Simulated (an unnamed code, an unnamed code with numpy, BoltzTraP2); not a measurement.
# BaTe: Seebeck coefficient, 300 K against p-type doping, fitted and tested on a withheld row

The database entry behind the starting cell differs from later determinations by our own check (about 2.5 % short), so it need not match the best structure at ambient conditions.

System: BaTe, 1 Ba and 1 Te in the cell, space group Fm-3m. Cell as run: a = 4.995, b = 4.995, c = 4.995 Å, angles 60.0, 60.0, 60.0°, 2 atoms. From the study “BaTe: band edges, effective masses and transport”.

Method: DFT PBE, scalar-relativistic, plane waves, PAW (unnamed code). Settings shared by all rows: cutoff 420 eV. The valence top is 3-fold degenerate, so holes have several branches whose masses depend on direction. Spin–orbit coupling, left out here, would split a branch off, which lowers the hole density of states and the p-type Seebeck coefficient. Semilocal functionals usually give gaps that are too small, and light masses that are too light along with them. Spin–orbit coupling is left out, which can shift and split bands of the heavier elements.

Boltzmann transport in rigid bands with a constant relaxation time, without phonon drag. Mean of the diagonal.

Results; the value marked ? is withheld:

| p-type doping (cm⁻³) | Seebeck coefficient, 300 K (μV/K) |
| --- | --- |
| 1.000e17 | 758.6 |
| 1.000e18 | 560.4 |
| 3.000e18 | ? |
| 1.000e19 | 364.0 |
| 3.000e19 | 273.4 |
| 1.000e20 | 181.0 |
| 3.000e20 | 108.2 |
| 1.000e21 | 56.9 |

**Question.** What Seebeck coefficient, 300 K should the row at p-type doping = 3.000e18 cm⁻³ hold? Fit a suitable law to the other rows.

**Law.** For a non-degenerate semiconductor the Seebeck coefficient moves by (k/e) ln 10 = 198 μV/K for each decade of carriers, a straight line in log10 n. Only rows with |S| over 200 μV/K (a picked bound, near the onset of degeneracy) and past any maximum of |S| are used. In symbols, S = c0 + c1 log10 n, with Seebeck coefficient, 300 K in μV/K.

**Fit.** Least squares on 4 rows: the means are 18.3693 for log10 n and 489.1 for the value; the sums about the means are Sxx = 3.63615 and Sxy = -713.189. So c1 = Sxy/Sxx = -196.139 and c0 = 489.1 − c1 × 18.3693 = 4092.02.

| p-type doping (cm⁻³) | log10 n | computed | fit | computed − fit |
| --- | --- | --- | --- | --- |
| 1.000e17 | 17 | 758.6 | 757.66 | 0.94 |
| 1.000e18 | 18 | 560.4 | 561.52 | -1.12 |
| 1.000e19 | 19 | 364.0 | 365.38 | -1.38 |
| 3.000e19 | 19.477 | 273.4 | 271.82 | 1.58 |

The slope is -196 μV/K a decade, 99 % of the non-degenerate 198.

**Prediction.** At p-type doping = 3.000e18 cm⁻³, log10 n = 18.477, so the law predicts 467.96 μV/K. The computed value is 466.2 μV/K, 1.76 below the prediction (0.4 % of it). The row lies between fitted rows, so this is an interpolation. The miss is 1.4 times the rms residual of the fit, 1.28.

Measured cost of this study's runs, whether or not they are used above (unnamed code, PBE, BaTe, 2 atoms, cutoff 420 eV), all on 2 threads of Arm Neoverse V2, shared host:

| run | k-mesh | dense mesh | runs | wall time |
| --- | --- | --- | --- | --- |
| SCF | 4×4×4 | – | 1 | 0.64 s |
| cell relaxation | 8×8×8 | – | 4 | 3.4 to 7.8 s each |
| SCF, dense-mesh levels and bands, from a saved state | 8×8×8 | 16×16×16 | 1 | 7.5 s |
| SCF and states at listed k-points, from a saved state | 8×8×8 | – | 1 | 5.8 s |

[Hosts, paths, dates, database ids (printed as entryN), source tags and the programs' standing remarks are cut or masked in the printed files.]
